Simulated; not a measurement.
# NaF (Fm-3m): H_F, q = +1

How does the lattice of NaF (Fm-3m) respond to H_F at charge +1, and which states lie at the filling edge? The model is a cell of 54 host atoms with 1 F taken out and 1 H put in.

Method: plane-wave PAW DFT, PBEsol; relaxation and single points of a defect supercell at fixed charge in a uniform background.

Report form: the programs' logs are mostly left out.

### 1. The starting structure

The cell holds 54 atoms: 27 Na, 26 F and 1 H. Its edges and angles: a = 9.817 Å, b = 9.817 Å, c = 9.817 Å, α = 60.0°, β = 60.0°, γ = 60.0°. It derives from NaF (space group Fm-3m). Nearest the centre at fractional (0.500, 0.500, 0.500): H28 at 0.00 Å, Na51 at 2.31 Å, Na47 at 2.31 Å, Na35 at 2.31 Å, Na45 at 2.31 Å, Na29 at 2.31 Å, Na33 at 2.31 Å, F30 at 3.27 Å. The cell carries charge +1.

Structure file:

```xyz
54
Lattice="0.0000 6.9417 6.9417 6.9417 0.0000 6.9417 6.9417 6.9417 0.0000" Properties=species:S:1:pos:R:3 pbc="T T T"
Na    0.0000    0.0000    0.0000
F     2.3139    2.3139    2.3139
Na    2.3139    2.3139    0.0000
F     4.6278    4.6278    2.3139
Na    4.6278    4.6278    0.0000
F     6.9417    6.9417    2.3139
Na    2.3139    0.0000    2.3139
F     4.6278    2.3139    4.6278
Na    4.6278    2.3139    2.3139
F     6.9417    4.6278    4.6278
Na    6.9417    4.6278    2.3139
F     9.2556    6.9417    4.6278
Na    4.6278    0.0000    4.6278
F     6.9417    2.3139    6.9417
Na    6.9417    2.3139    4.6278
F     9.2556    4.6278    6.9417
Na    9.2556    4.6278    4.6278
F    11.5695    6.9417    6.9417
Na    0.0000    2.3139    2.3139
F     2.3139    4.6278    4.6278
Na    2.3139    4.6278    2.3139
F     4.6278    6.9417    4.6278
Na    4.6278    6.9417    2.3139
F     6.9417    9.2556    4.6278
Na    2.3139    2.3139    4.6278
F     4.6278    4.6278    6.9417
Na    4.6278    4.6278    4.6278
H     6.9417    6.9417    6.9417
Na    6.9417    6.9417    4.6278
F     9.2556    9.2556    6.9417
Na    4.6278    2.3139    6.9417
F     6.9417    4.6278    9.2556
Na    6.9417    4.6278    6.9417
F     9.2556    6.9417    9.2556
Na    9.2556    6.9417    6.9417
F    11.5695    9.2556    9.2556
Na    0.0000    4.6278    4.6278
F     2.3139    6.9417    6.9417
Na    2.3139    6.9417    4.6278
F     4.6278    9.2556    6.9417
Na    4.6278    9.2556    4.6278
F     6.9417   11.5695    6.9417
Na    2.3139    4.6278    6.9417
F     4.6278    6.9417    9.2556
Na    4.6278    6.9417    6.9417
F     6.9417    9.2556    9.2556
Na    6.9417    9.2556    6.9417
F     9.2556   11.5695    9.2556
Na    4.6278    4.6278    9.2556
F     6.9417    6.9417   11.5695
Na    6.9417    6.9417    9.2556
F     9.2556    9.2556   11.5695
Na    9.2556    9.2556    9.2556
F    11.5695   11.5695   11.5695
```

The host's dielectric constants go in as inputs: 1.89 for the electrons alone, 5.29 with the ions, from a response run on this crystal (DFPT, PBEsol) at that run's own cell.

The cell's shortest repeat is 9.8 Å.

Spin is on, and the cell's moment is fixed at 1 μB.

### 2. Geometry, PBEsol

Each atom starts 0.05 Å or so off its site in a random direction: a symmetric start keeps its symmetry, and would miss off-centre moves and Jahn–Teller distortions. Forces are taken at the zone centre alone. The cell holds 1 electron fewer than the neutral one, with a uniform background that keeps it neutral on the whole. The electron count is odd, so at least one spin is unpaired; this run locks the moment at 1 μB.

Input file qp1_M1.relax_smeared/input.yaml:

```yaml
crystal:
  lattice:
    - [0.0, 2.31390777, 2.31390777]
    - [2.31390777, 0.0, 2.31390777]
    - [2.31390777, 2.31390777, 0.0]
  atoms:
    - { symbol: Na, position: [0.0, 0.0, 0.0] }
    - { symbol: F, position: [0.5, 0.5, 0.5] }
  supercell: [3, 3, 3]
  defects: [{ substitution: { at: 27, symbol: H } }]
total_charge: 1
basis:
  ecutwfc: 420
  xc_grid: 2
hamiltonian:
  xc: pbesol
  pseudopotentials: { kind: paw, paw: { folder: soft_1 }, xc_functional: pbe }
kpoints:
  mp_grid: { grid: [1, 1, 1] }
magnetization:
  spin_polarized: true
  initial_magnetization: 1
  spin_locking: { lock_magnetization: hard }
scf:
  occupations: { method: fermi_dirac, width: 0.01 }
  max_iter: 80
output:
  forces: true
  charged_corrections: { epsilon: 1.89, static_epsilon: 5.29 }
relax:
  f_tol: 0.01
  max_steps: 80
  random_displacement: { amplitude: 0.05, seed: 7057 }
checkpoint:
  write: "../qp1_M1.relax_smeared.run"
  compress: false
  write_wavefunctions: true
  write_every: 100000
```

The run is started by

```bash
$ dft run input.yaml --threads 4 --pin off --max-ram 7536MiB --backend cpu --events-out ev --progress --plain --runs-dir out
```

Elapsed: 50 s, on 4 threads of Arm Neoverse V2, shared host; peak memory 1.4 GiB.

Relaxation path:

| step | energy less that of the first step (eV) | largest force component (eV/Å) |
| --- | --- | --- |
| 1 | 0.0000 | 0.9548 |
| 2 | -0.7464 | 0.5094 |
| 3 | -0.8788 | 0.5669 |
| 4 | -1.0201 | 0.0311 |
| 5 | -1.0201 | 0.0316 |
| 6 | -1.0221 | 0.0045 |

The atoms that moved most (Å, from the sites as typed, ahead of the random displacement, the mean shift of all atoms taken out):

| atom | dx | dy | dz | length |
| --- | --- | --- | --- | --- |
| Na47 | 0.000 | 0.198 | 0.000 | 0.198 |
| Na45 | -0.198 | 0.000 | 0.000 | 0.198 |
| Na29 | 0.000 | 0.000 | -0.198 | 0.198 |
| Na35 | 0.197 | 0.000 | 0.000 | 0.197 |
| Na51 | 0.000 | -0.001 | 0.197 | 0.197 |
| Na33 | 0.000 | -0.197 | 0.000 | 0.197 |
| F24 | 0.000 | -0.047 | 0.047 | 0.066 |
| F46 | 0.000 | -0.047 | -0.047 | 0.066 |

The largest force component ends at 0.0045 eV/Å, within the tolerance of 0.01 eV/Å. The energy fell by 1.02 eV, counted from the randomly displaced start.

Neighbours of H28 at the end:

| atom | distance (Å) |
| --- | --- |
| Na47 | 2.506 |
| Na29 | 2.510 |
| Na45 | 2.511 |
| Na51 | 2.512 |
| Na35 | 2.512 |
| Na33 | 2.517 |
| F24 | 3.200 |
| F40 | 3.202 |
| F30 | 3.203 |
| F46 | 3.203 |
| F22 | 3.204 |
| F44 | 3.207 |
| F12 | 3.207 |
| F34 | 3.209 |
| F10 | 3.211 |
| F26 | 3.211 |

### 3. Single point

This run also reports how far each state near the gap is spread, and the spin density at the nuclei.

Input file qp1_M1.point/input.yaml:

```yaml
crystal:
  checkpoint: "../qp1_M1.relax_smeared.run"
  host: checkpoint
total_charge: 1
basis:
  ecutwfc: 420
  xc_grid: 2
hamiltonian:
  xc: pbesol
  pseudopotentials: { kind: paw, paw: { folder: soft_1 }, xc_functional: pbe }
kpoints:
  mp_grid: { grid: [1, 1, 1] }
magnetization:
  spin_polarized: true
  initial_magnetization: 1
  spin_locking: { lock_magnetization: hard }
scf:
  occupations: { method: fermi_dirac, width: 0.01 }
  max_iter: 80
output:
  forces: true
  eigenvalues: true
  charged_corrections:
    epsilon: 1.89
    static_epsilon: 5.29
    defect_position: [0.5, 0.5, 0.5]
  eigenstates: { localisation: true }
  populations: true
  efg: {}
  band_densities: [{ bands: [v1, v1] }, { bands: [c1, c1] }]
  write_density: true
  write_potential: true
  volumetric_format: npy
checkpoint:
  read: "../qp1_M1.relax_smeared.run"
  write: "../qp1_M1.point.run"
  compress: false
  write_wavefunctions: false
  write_every: 100000
```

Elapsed: 11 s, on 4 threads; peak memory 1.2 GiB.

From eigenstates.tsv, first k-point; energies on the run's zero. The participation number counts the atoms that a state is spread over, of 54; bands count from 0.

| spin | band | energy (eV) | occupation | participation | largest share on | share |
| --- | --- | --- | --- | --- | --- | --- |
| down | 206 | 0.714 | 1.00 | 10.2 | F36 | 0.18 |
| down | 207 | 0.714 | 1.00 | 11.0 | F2 | 0.14 |
| down | 208 | 0.714 | 1.00 | 10.0 | F8 | 0.19 |
| down | 209 | 0.847 | 1.00 | 22.3 | F36 | 0.08 |
| down | 210 | 0.847 | 1.00 | 22.5 | F2 | 0.08 |
| down | 211 | 0.847 | 1.00 | 22.1 | F8 | 0.09 |
| down | 212 | 2.887 | 0.00 | 1.8 | H28 | 0.74 |
| down | 213 | 7.309 | 0.00 | 52.1 | H28 | 0.03 |
| down | 214 | 9.508 | 0.00 | 19.7 | H28 | 0.13 |
| down | 215 | 9.508 | 0.00 | 19.4 | H28 | 0.13 |
| down | 216 | 9.509 | 0.00 | 18.7 | H28 | 0.13 |
| up | 207 | 0.713 | 1.00 | 10.0 | F36 | 0.19 |
| up | 208 | 0.713 | 1.00 | 10.8 | F2 | 0.15 |
| up | 209 | 0.714 | 1.00 | 9.8 | F8 | 0.19 |
| up | 210 | 0.844 | 1.00 | 21.9 | F36 | 0.08 |
| up | 211 | 0.844 | 1.00 | 22.1 | F2 | 0.08 |
| up | 212 | 0.844 | 1.00 | 21.6 | F8 | 0.09 |
| up | 213 | 7.198 | 0.00 | 53.0 | Na5 | 0.02 |
| up | 214 | 9.153 | 0.00 | 11.5 | H28 | 0.23 |
| up | 215 | 9.154 | 0.00 | 11.5 | H28 | 0.23 |
| up | 216 | 9.154 | 0.00 | 11.1 | H28 | 0.23 |
| up | 217 | 9.863 | 0.00 | 27.7 | Na43 | 0.06 |

Under PBEsol at the zone centre alone, the highest filled state is spin down, spread over 22 of 54 atoms, and the lowest empty one, 2.04 eV above it, is spin down, spread over 2 of 54 atoms.

Valence electrons by atom (Löwdin), nearest atoms first, with the excess over far atoms of the same element, which can also hold differences between inequivalent host sites (the log counts sites from 0):

| atom | distance from the centre (Å) | electrons | excess |
| --- | --- | --- | --- |
| H28 | 0.00 | 0.958 | - |
| Na47 | 2.51 | 8.215 | 0.007 |
| Na51 | 2.51 | 8.215 | 0.007 |
| Na45 | 2.51 | 8.215 | 0.007 |
| Na35 | 2.51 | 8.215 | 0.007 |
| Na29 | 2.51 | 8.215 | 0.007 |
| Na33 | 2.52 | 8.215 | 0.007 |
| F46 | 3.20 | 7.734 | -0.005 |

The largest moments in the atoms' spheres: H28 0.75, F24 0.01, F40 0.01, F46 0.01, F30 0.01, F22 0.01 μB.

Isotropic hyperfine couplings from the contact spin densities (Fermi contact term with core polarisation, no dipolar part), the largest:

| atom | isotope | distance from the centre (Å) | contact spin density (e/Å³) | A (MHz) |
| --- | --- | --- | --- | --- |
| H28 | 1H | 0.00 | 2.04 | 1354.0 |
| F24 | 19F | 3.20 | 0.0148 | 9.2 |
| F40 | 19F | 3.20 | 0.0147 | 9.2 |
| F30 | 19F | 3.20 | 0.0147 | 9.2 |
| F46 | 19F | 3.20 | 0.0147 | 9.2 |
| F22 | 19F | 3.21 | 0.0147 | 9.1 |
| F44 | 19F | 3.20 | 0.0146 | 9.1 |
| F12 | 19F | 3.21 | 0.0146 | 9.1 |
| F34 | 19F | 3.21 | 0.0145 | 9.0 |
| F10 | 19F | 3.21 | 0.0144 | 9.0 |

Spin density in the ac plane at fractional y = 0.500, through the centre, with atoms of F and H within 0.45 Å of it.

Ten even steps from '_' (0.00 × 1e-1 e/Å³) to '@' (9.98 × 1e-1 e/Å³), each cell a mean:
```
________________________________________________________
________________________________________________________
________________________________________________________
________________________________________________________
________________________________________________________
________________________________________________________
________________________________________________________
________________________________________________________
________________________________________________________
________________________________________________________
________________________::--::..________________________
________________________::##@@--________________________
________________________..--##==..______________________
____________________________......______________________
________________________________________________________
________________________________________________________
________________________________________________________
________________________________________________________
________________________________________________________
________________________________________________________
________________________________________________________
________________________________________________________
________________________________________________________
________________________________________________________
```
Columns run along a (9.8 Å), rows up along c (9.8 Å). Atoms in or near the plane, at fractional coordinates: F at (0.17, 0.17), F at (0.17, 0.50), F at (0.17, 0.83), F at (0.50, 0.17), H at (0.50, 0.50), F at (0.50, 0.83), F at (0.83, 0.17), F at (0.83, 0.50), F at (0.83, 0.83).

Electrostatic potential energy in the ac plane at fractional y = 0.500, through the centre, with atoms of F and H within 0.45 Å of it. With pseudopotentials it is smooth inside the atoms' cores, unlike the true potential.

Values in eV, 13 rows by 16 columns, each cell a mean:
```
  7   8   7   7   7   7   8   7   7   7   7   8   7   7   7   6
  7  -1 -26  -7   7   7   5 -24 -14   7   7   7 -16 -25   1   7
  7   6 -21 -30   3   7   7 -14 -33  -3   7   7  -1 -28 -16   8
  7   7   7   3   7   7   6   7   4   6   7   7   7   6   6   8
  7   7   7   7   7   6   6   6   6   7   7   7   7   7   7   7
  7   2 -15   1   7   6   4  -2   1   5   7   7 -11  -8   7   7
  7   3 -30 -30   4   7   5  -9 -22   3   6   7 -14 -37 -10   7
  7   7   4  -4   6   7   6   5   2   4   6   6   7  -2   1   8
  7   7   7   7   7   7   7   7   6   6   6   7   7   7   7   7
  7   4  -1   7   7   7   7  -5   3   7   7   7  -3   0   7   7
  7  -3 -35 -19   7   7   6 -28 -32   2   7   7 -20 -35  -5   7
  7   7  -7 -16   5   7   7   2 -14   0   7   7   5 -12  -5   8
  7   7   7   8   8   7   7   7   7   7   7   7   7   7   7   7
```
Columns run along a (9.8 Å; values clipped at the 3rd and 97th percentile), rows up along c (9.8 Å). Atoms in or near the plane, at fractional coordinates: F at (0.17, 0.17), F at (0.17, 0.50), F at (0.17, 0.83), F at (0.50, 0.17), H at (0.50, 0.50), F at (0.50, 0.83), F at (0.83, 0.17), F at (0.83, 0.50), F at (0.83, 0.83).

Valence density in the ac plane at fractional y = 0.500, through the centre, with atoms of F and H within 0.45 Å of it. It is the smooth field of the valence electrons, not physical close to the nuclei.

Ten steps, logarithmic in the rise over the least value, from '0' (0 e/Å³) to '9' (12 e/Å³), each cell a mean:
```
0011000000001000000011100000
0123320000123321000023431000
0146763100136763100025775200
0137996300136997310025898520
0025898410014898520013698631
0002466420002466420001356531
0000123210000123210000012210
0000000000000000000000000000
0011100000000000000011100000
0124321000001100000123431000
0146763100012321000136774200
0137997310002442100026998410
0014898520001243100013798620
0001355420000011100001356421
0000122210000000000000012210
0000000000000000000000000000
0011100000011100000011100000
0134321000134431000124431000
0247763100136875200136875200
0147996300036997410026998510
0025897410013788520013688520
0002465310001355420001245420
0000122210000012210000012210
0000000000000000000000000000
```
Columns run along a (9.8 Å), rows up along c (9.8 Å). Atoms in or near the plane, at fractional coordinates: F at (0.17, 0.17), F at (0.17, 0.50), F at (0.17, 0.83), F at (0.50, 0.17), H at (0.50, 0.50), F at (0.50, 0.83), F at (0.83, 0.17), F at (0.83, 0.50), F at (0.83, 0.83).

### 4. One more run at this charge

The first relaxation is repeated from another random start, with a change in its input.

Input file qp1_M1.try0/input.yaml:

```yaml
crystal:
  lattice:
    - [0.0, 2.31390777, 2.31390777]
    - [2.31390777, 0.0, 2.31390777]
    - [2.31390777, 2.31390777, 0.0]
  atoms:
    - { symbol: Na, position: [0.0, 0.0, 0.0] }
    - { symbol: F, position: [0.5, 0.5, 0.5] }
  supercell: [3, 3, 3]
  defects: [{ substitution: { at: 27, symbol: H } }]
total_charge: 1
basis:
  ecutwfc: 420
  xc_grid: 2
hamiltonian:
  xc: pbesol
  pseudopotentials: { kind: paw, paw: { folder: soft_1 }, xc_functional: pbe }
kpoints:
  mp_grid: { grid: [1, 1, 1] }
magnetization:
  spin_polarized: true
  initial_magnetization: 1
  spin_locking: { lock_magnetization: hard }
scf:
  occupations: { method: fermi_dirac, width: 0.01 }
  max_iter: 80
output:
  forces: true
  charged_corrections:
    epsilon: 1.89
    static_epsilon: 5.29
    defect_position: [0.5, 0.5, 0.5]
relax:
  f_tol: 0.01
  max_steps: 40
  random_displacement: { amplitude: 0.1, seed: 7157 }
```

Elapsed: 52 s, on 4 threads; peak memory 1.3 GiB; 3.3 min of CPU time.

The change under test: another random start. Keys that steer the run, such as step limits, occupations and the start, can differ too, as the input shows.

Relaxation path:

| step | energy less that of the first step (eV) | largest force component (eV/Å) |
| --- | --- | --- |
| 1 | 0.0000 | 0.9705 |
| 2 | -1.1240 | 0.5328 |
| 3 | -1.5630 | 0.5572 |
| 4 | -1.7206 | 0.0441 |
| 5 | -1.7206 | 0.0441 |
| 6 | -1.7241 | 0.0050 |
| 7 | -1.7241 | 0.0050 |

The atoms that moved most (Å, from the sites as typed, ahead of the random displacement, the mean shift of all atoms taken out):

| atom | dx | dy | dz | length |
| --- | --- | --- | --- | --- |
| Na51 | 0.000 | 0.000 | 0.199 | 0.199 |
| Na45 | -0.199 | 0.000 | 0.000 | 0.199 |
| Na47 | 0.000 | 0.198 | 0.000 | 0.198 |
| Na33 | 0.000 | -0.198 | 0.000 | 0.198 |
| Na35 | 0.198 | 0.000 | 0.000 | 0.198 |
| Na29 | 0.000 | 0.000 | -0.197 | 0.197 |
| F34 | -0.046 | 0.000 | -0.046 | 0.065 |
| F32 | 0.000 | 0.046 | -0.046 | 0.065 |

With the change (another random start) the relaxation ends 0.000 eV above the first, level with it.

From the caveats of place-levels on the PBEsol run of this state at the zone centre alone, each cut to its opening words:

- charge +1 (1 μB): its only k-point is the zone centre, where a defect's energies can be off by tenths of an eV or more
- charge +1 (1 μB): its alignment with the host at atomic sites is doubtful: the cell is too small to show whether the defect's potential has decayed: take a larger one

The relaxation ends 32 meV an atom lower than the displaced start, with a largest force component of 0.0050 eV/Å.

### 5. Summary of results

| Property | Result |
| --- | --- |
| charge | +1 |
| total moment | 1.00 μB, locked in the input |
| energy gained in the first finished relaxation of this state as set up | 1.02 eV, from the randomly displaced start |
| largest displacement from the ideal sites | 0.20 Å |
| neighbours of H28 | Na 2.51, Na 2.51, Na 2.51, Na 2.51, Na 2.51, Na 2.52 Å |
| move of H28 off its site | 0.01 Å |
| highest filled state at the first k-point | spin down, spread over 22 of 54 atoms |
| lowest empty state at the first k-point | 2.04 eV above it, spin down, spread over 2 of 54 atoms |
| largest moment in an atom's sphere | 0.75 μB on H28 |
| largest contact hyperfine coupling | 1354 MHz (1H, H28) |

What this shows: At charge +1 the cell relaxes by 1.02 eV from its start (a figure that depends in part on that start) in its first finished relaxation; after the last one (PBEsol) atoms stand up to 0.20 Å from the ideal sites; at the first k-point the highest filled state is spread over 22 of 54 atoms and the lowest empty one lies 2.04 eV above it. place-levels (PBEsol) holds charge +1 at 1 μB. The energy fell by 1.022 eV from the randomly displaced start; against the sites as typed, Na47 ends farthest off, by 0.20 Å, once the mean shift is taken out. Against a neutral run at the same places, place-levels reads the difference in charge as narrow (0.68 Å where it is widest against the cell, wide from 1.39 Å); the carrier so read can be that of either run. With the change (another random start) the relaxation ends 0.000 eV above the first, level with it. Limits: sampling at the zone centre alone can move energies of charged and open-shell states by tenths of an eV or more in cells of this size; PBEsol makes the gap too small and tends to spread out bound carriers.

[Logs are printed without paths, hosts, clocks, repeated set-up lines and the standing remarks that a program may print on its own settings, such as how far it seeks lower states.]

[Hosts, paths, dates, database ids (printed as entryN), source tags and the programs' standing remarks are cut or masked in the printed files.]

[A defect's name tells the site on which it was built; relaxed atoms can leave that site.]

[For some hosts the program warned that the k-mesh of the response run may be too coarse for force constants and the static dielectric constant; such warnings are not shown here.]
